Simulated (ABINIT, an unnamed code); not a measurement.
# A GW chain in ABINIT: MgF2 (Sellaite)

How does a plane-wave GW calculation on MgF2 (Sellaite) run from the first input to the gap?

Main program and level: ABINIT 10.8.3; PBEsol and many-body steps on it, plane waves.

### 1. The starting structure

The structure is tetragonal, space group P4_2/mnm (No. 136). Conventional cell: a = 4.625 Å, b = 4.625 Å, c = 3.052 Å, α = 90.00°, β = 90.00°, γ = 90.00°. Nearest to Mg lie 6 F at 1.98 to 2.00 Å. Nearest to F lie 3 Mg at 1.98 to 2.00 Å. Farther neighbours and most contacts between anions are not listed.

The cell and positions come from the Crystallography Open Database and are kept as given unless a step says otherwise.

### 2. Ground state

This step: ABINIT 10.8.3; DFT, PBEsol, plane waves, norm-conserving pseudopotentials.

The ground-state density comes first.

run.abi

```
acell 3*1.0 Angstrom
rprim 
  4.625000000000 0.000000000000 0.000000000000
  0.000000000000 4.625000000000 0.000000000000
  0.000000000000 0.000000000000 3.052000000000
ntypat 2
znucl 12 9
natom 6
typat 1 1 2 2 2 2
xred 
  0.000000000000 0.000000000000 0.000000000000
  0.500000000000 0.500000000000 0.500000000000
  0.303000000000 0.303000000000 0.000000000000
  0.197000000000 0.803000000000 0.500000000000
  0.697000000000 0.697000000000 0.000000000000
  0.803000000000 0.197000000000 0.500000000000
pp_dirpath "pseudos"
pseudos "Mg.upf, F.upf"
ecut 38
ngkpt 4 4 6
nshiftk 1
shiftk 0 0 0
kptopt 1
chksymbreak 0
nband 31
occopt 1
tolvrs 1e-10
nstep 60
prtwf 0
optforces 0
optstress 0
indata_prefix "in"
outdata_prefix "out"
tmpdata_prefix "tmp"
```

Run with:

```
$ OMP_NUM_THREADS=1 mpirun -n 4 abinit run.abi > log
```

Numbers of over 12 decimals in the logs are rounded to 6 here.

The program printed:

```text
.Version 10.8.3 of ABINIT. v10.8.2 released Aug 2026.

 Symmetries : space group P4_2/m n m (#136); Bravais tP (primitive tetrag.)
================================================================================
 Values of the parameters that define the memory need of the present run
     intxc =       0    ionmov =       0      iscf =       7    lmnmax =       5
     lnmax =       5     mgfft =      50  mpssoang =       3    mqgrid =    3001
     natom =       6  nloc_mem =       1    nspden =       1   nspinor =       1
    nsppol =       1      nsym =      16    n1xccc =    2501    ntypat =       2
    occopt =       1   xclevel =       2
-    mband =          31        mffmem =           1         mkmem =           6
       mpw =        4972          nfft =       90000          nkpt =          24
================================================================================
  Rough estimation (10% accuracy) of disk space for files :
================================================================================

--------------------------------------------------------------------------------
------------- Echo of variables that govern the present computation ------------
--------------------------------------------------------------------------------
 -outvars: echo values of preprocessed input variables --------
            acell      1.8897261259E+00  1.8897261259E+00  1.8897261259E+00 Bohr

      chksymbreak           0
             ecut      3.80000000E+01 Hartree
-          fftalg         312

              ixc     -116133
              kpt      0.00000000E+00  0.00000000E+00  0.00000000E+00
                       2.50000000E-01  0.00000000E+00  0.00000000E+00
                       5.00000000E-01  0.00000000E+00  0.00000000E+00
                       2.50000000E-01  2.50000000E-01  0.00000000E+00
                       5.00000000E-01  2.50000000E-01  0.00000000E+00
                       5.00000000E-01  5.00000000E-01  0.00000000E+00
                       0.00000000E+00  0.00000000E+00  1.66666667E-01
                       2.50000000E-01  0.00000000E+00  1.66666667E-01
                       5.00000000E-01  0.00000000E+00  1.66666667E-01
   [... 13 further rows ...]
                       5.00000000E-01  2.50000000E-01  5.00000000E-01
                       5.00000000E-01  5.00000000E-01  5.00000000E-01
         kptrlatt        4    0    0      0    4    0      0    0    6
          kptrlen      3.46046648E+01
P           mkmem           6
            natom           6
            nband          31
            ngfft          50      50      36
             nkpt          24
            nstep          60
             nsym          16
           ntypat           2
              occ      2.000000  2.000000  2.000000  2.000000  2.000000  2.000000
                       2.000000  2.000000  2.000000  2.000000  2.000000  2.000000
                       2.000000  2.000000  2.000000  2.000000  2.000000  2.000000
                       2.000000  2.000000  2.000000  2.000000  2.000000  2.000000
                       0.000000  0.000000  0.000000  0.000000  0.000000  0.000000
                       0.000000
        optforces           0
        optstress           0
            prtwf           0
            rprim      4.6250000000E+00  0.0000000000E+00  0.0000000000E+00
[...]
spgroup         136

           tolvrs      1.00000000E-10

             xred      0.0000000000E+00  0.0000000000E+00  0.0000000000E+00
[...]
znucl       12.00000    9.00000

================================================================================

 chkinp: Checking input parameters for consistency.

================================================================================
== DATASET  1 ==================================================================
-   mpi_nproc: 4, omp_nthreads: 1 (-1 if OMP is not activated)

--- !DatasetInfo
iteration_state: {dtset: 1, }
dimensions: {natom: 6, nkpt: 24, mband: 31, nsppol: 1, nspinor: 1, nspden: 1, mpw: 4972, }
cutoff_energies: {ecut:  38.0, pawecutdg:  -1.0, }
electrons: {nelect:   4.80000000E+01, charge:   0.00000000E+00, occopt:   1.00000000E+00, tsmear:   1.00000000E-02, }

 Real(R)+Recip(G) space primitive vectors, cartesian coordinates (Bohr,Bohr^-1):
 R(1)=  8.7399833  0.0000000  0.0000000  G(1)=  0.1144167  0.0000000  0.0000000
 R(2)=  0.0000000  8.7399833  0.0000000  G(2)=  0.0000000  0.1144167  0.0000000
 R(3)=  0.0000000  0.0000000  5.7674441  G(3)=  0.0000000  0.0000000  0.1733870
 Unit cell volume ucvol=  4.4055954E+02 bohr^3
 Angles (23,13,12)=  9.00000000E+01  9.00000000E+01  9.00000000E+01 degrees

 getcut: wavevector=  0.0000  0.0000  0.0000  ngfft=  50  50  36
         ecut(hartree)=     38.000   => boxcut(ratio)=   2.06159

--- Pseudopotential description ------------------------------------------------
- Mg Generated using ONCVPSP code by D. R. Hamann
- 12.00000  10.00000  180301                  znucl, zion, pspdat
12 -116133 1 -1 1510                          pspcod,pspxc,lmax,lloc,mmax
     nproj     2     2     0
  pspatm : epsatm=    9.18226799
         --- l  ekb(1:nproj) -->
[...]
pspatm: atomic psp has been read  and splines computed

- F Generated using ONCVPSP code by D. R. Hamann
-  9.00000   7.00000  180301                  znucl, zion, pspdat
12 -116133 2 -1 832                           pspcod,pspxc,lmax,lloc,mmax
     nproj     2     2     1
  pspatm : epsatm=    4.89824381
         --- l  ekb(1:nproj) -->
[...]
2   -2.394754
 pspatm: atomic psp has been read  and splines computed

   1.82196054E+03                                ecore*ucvol(ha*bohr**3)
--------------------------------------------------------------------------------

_setup2: Arith. and geom. avg. npw (full set) are    4929.677    4929.657

================================================================================

--- !BeginCycle
iteration_state: {dtset: 1, }
solver: {iscf: 7, nstep: 60, nline: 4, wfoptalg: 0, }
tolerances: {tolvrs: 1.00E-10, }

     iter   Etot(hartree)      deltaE(h)  residm     vres2
 ETOT  1  -217.05279172530    -2.171E+02 1.131E-01 3.431E+02
 ETOT  2  -217.15441615742    -1.016E-01 1.254E-02 2.737E+02
 ETOT  3  -217.28245709571    -1.280E-01 1.082E-02 3.598E+00
 ETOT  4  -217.28393817842    -1.481E-03 7.622E-04 3.411E-02
 ETOT  5  -217.28394347555    -5.297E-06 4.397E-04 4.358E-03
 ETOT  6  -217.28394392001    -4.445E-07 7.535E-04 1.590E-04
 ETOT  7  -217.28394393547    -1.546E-08 2.085E-04 6.427E-06
 ETOT  8  -217.28394393634    -8.729E-10 2.954E-04 1.554E-07
 ETOT  9  -217.28394393635    -6.111E-12 6.325E-05 9.662E-10
 ETOT 10  -217.28394393634     2.331E-12 8.436E-05 3.286E-11

 At SCF step   10       vres2   =  3.29E-11 < tolvrs=  1.00E-10 =>converged.

--- !ResultsGS
iteration_state: {dtset: 1, }
comment   : Summary of ground state results
lattice_vectors:
- [  8.7399833,   0.0000000,   0.0000000, ]
- [  0.0000000,   8.7399833,   0.0000000, ]
- [  0.0000000,   0.0000000,   5.7674441, ]
lattice_lengths: [   8.73998,    8.73998,    5.76744, ]
lattice_angles: [ 90.000,  90.000,  90.000, ] # degrees, (23, 13, 12)
lattice_volume:   4.4055954E+02
convergence: {deltae:  2.331E-12, res2:  3.286E-11, residm:  8.436E-05, diffor:  0.000E+00, }
etotal    :  -2.17283944E+02
entropy   :   0.00000000E+00
fermie    :  -7.56472156E-04
cartesian_stress_tensor: null
pressure_GPa: null
xred      :
- [  0.0000E+00,   0.0000E+00,   0.0000E+00, Mg]
- [  5.0000E-01,   5.0000E-01,   5.0000E-01, Mg]
- [  3.0300E-01,   3.0300E-01,   0.0000E+00,  F]
- [  1.9700E-01,   8.0300E-01,   5.0000E-01,  F]
- [  6.9700E-01,   6.9700E-01,   0.0000E+00,  F]
- [  8.0300E-01,   1.9700E-01,   5.0000E-01,  F]
cartesian_forces: null
force_length_stats: {min: null, max: null, mean: null, }

 Integrated electronic density in atomic spheres:
 ------------------------------------------------
 Atom  Sphere_radius  Integrated_density
[...]
================================================================================

 ----iterations are completed or convergence reached----

 Mean square residual over all n,k,spin=   17.454E-08; max=  84.360E-06
 reduced coordinates (array xred) for    6 atoms
[...]
0.500000000000      0.500000000000      0.500000000000
       0.303000000000      0.303000000000      0.000000000000
       0.197000000000      0.803000000000      0.500000000000
       0.697000000000      0.697000000000      0.000000000000
       0.803000000000      0.197000000000      0.500000000000
 rms dE/dt=  0.0000E+00; max dE/dt=  0.0000E+00; dE/dt below (all hartree)
    1       0.000000000000      0.000000000000      0.000000000000
    2       0.000000000000      0.000000000000      0.000000000000
    3       0.000000000000      0.000000000000      0.000000000000
    4       0.000000000000      0.000000000000      0.000000000000
    5       0.000000000000      0.000000000000      0.000000000000
    6       0.000000000000      0.000000000000      0.000000000000

 cartesian coordinates (angstrom) at end:
    1      0.000000     0.000000     0.000000
    2      2.312500     2.312500     1.526000
    3      1.401375     1.401375     0.000000
    4      0.911125     3.713875     1.526000
    5      3.223625     3.223625     0.000000
    6      3.713875     0.911125     1.526000
 length scales=  1.889726125908  1.889726125908  1.889726125908 bohr
              =  1.000000000000  1.000000000000  1.000000000000 angstroms
 prteigrs : about to open file out_EIG
 Fermi (or HOMO) energy (hartree) =  -0.00076   Average Vxc (hartree)=  -0.37418
 Eigenvalues (hartree) for nkpt=  24  k points:
 kpt#   1, nband= 31, wtk=  0.01042, kpt=  0.0000  0.0000  0.0000 (reduced coord)
  -2.59176   -2.59173   -1.37850   -1.37850   -1.37748   -1.37748   -1.37735   -1.37723
  -0.75688   -0.72571   -0.72571   -0.72328   -0.15222   -0.09346   -0.07847   -0.07847
  -0.07137   -0.07040   -0.04624   -0.04624   -0.02808   -0.01290   -0.01290   -0.00076
   0.25539    0.44341    0.44341    0.49949    0.52436    0.57445    0.58275
 prteigrs : prtvol=0 or 1, do not print more k-points.

--- !EnergyTerms
iteration_state     : {dtset: 1, }
comment             : Components of total free energy in Hartree
kinetic             :  1.32938434347265E+02
hartree             :  6.99577284096434E+01
xc                  : -3.75334404564756E+01
Ewald energy        : -1.24931702858674E+02
psp_core            :  4.13556033315455E+00
local_psp           : -2.14878648054468E+02
non_local_psp       : -4.69718756567886E+01
total_energy        : -2.17283943936343E+02
total_energy_eV     : -5.91259732350191E+03
band_energy         : -3.42808079580572E+01

== END DATASET(S) ==============================================================
================================================================================

 -outvars: echo values of variables after computation  --------
           etotal     -2.1728394394E+02
            nband          31
             nkpt          24
          spgroup         136
 [... the other variables as echoed above ...]

 Calculation completed.
```

It took 34 s on 4 MPI ranks of Arm Neoverse V1, shared host; peak memory 0.35 GiB; 2.3 min of CPU time.

This step gave:

```yaml
total_energy: -5912.5973 eV
gap: 6.970 eV
k_of_the_valence_top: 0, 0, 0
k_of_the_conduction_bottom: 0, 0, 0
least_direct_gap: 6.970 eV
```

The gap is direct, at Γ.

(Continued in part 2 of 3.)

[Paths, hosts, dates, memory and timing lines, banners, echoed tables and standing remarks are left out of the program output.]

[Logs are printed without paths, hosts, clocks, repeated set-up lines and the standing remarks that a program may print on its own settings, such as how far it seeks lower states.]

[Runs of the session that timed out or met a known fault of the program may be left out.]

[Hosts, paths, dates, database ids (printed as entryN), source tags and the programs' standing remarks are cut or masked in the printed files.]

[G0W0 gaps are taken among the corrected bands and points alone; a level outside them can change the order at an edge.]

[Where the unnamed code stands beside ABINIT at settings called matched, ABINIT's density can come from a denser mesh and the files from another edition; pairs whose starting gaps differed by over 0.03 eV were left out, so agreement reads better than it is.]
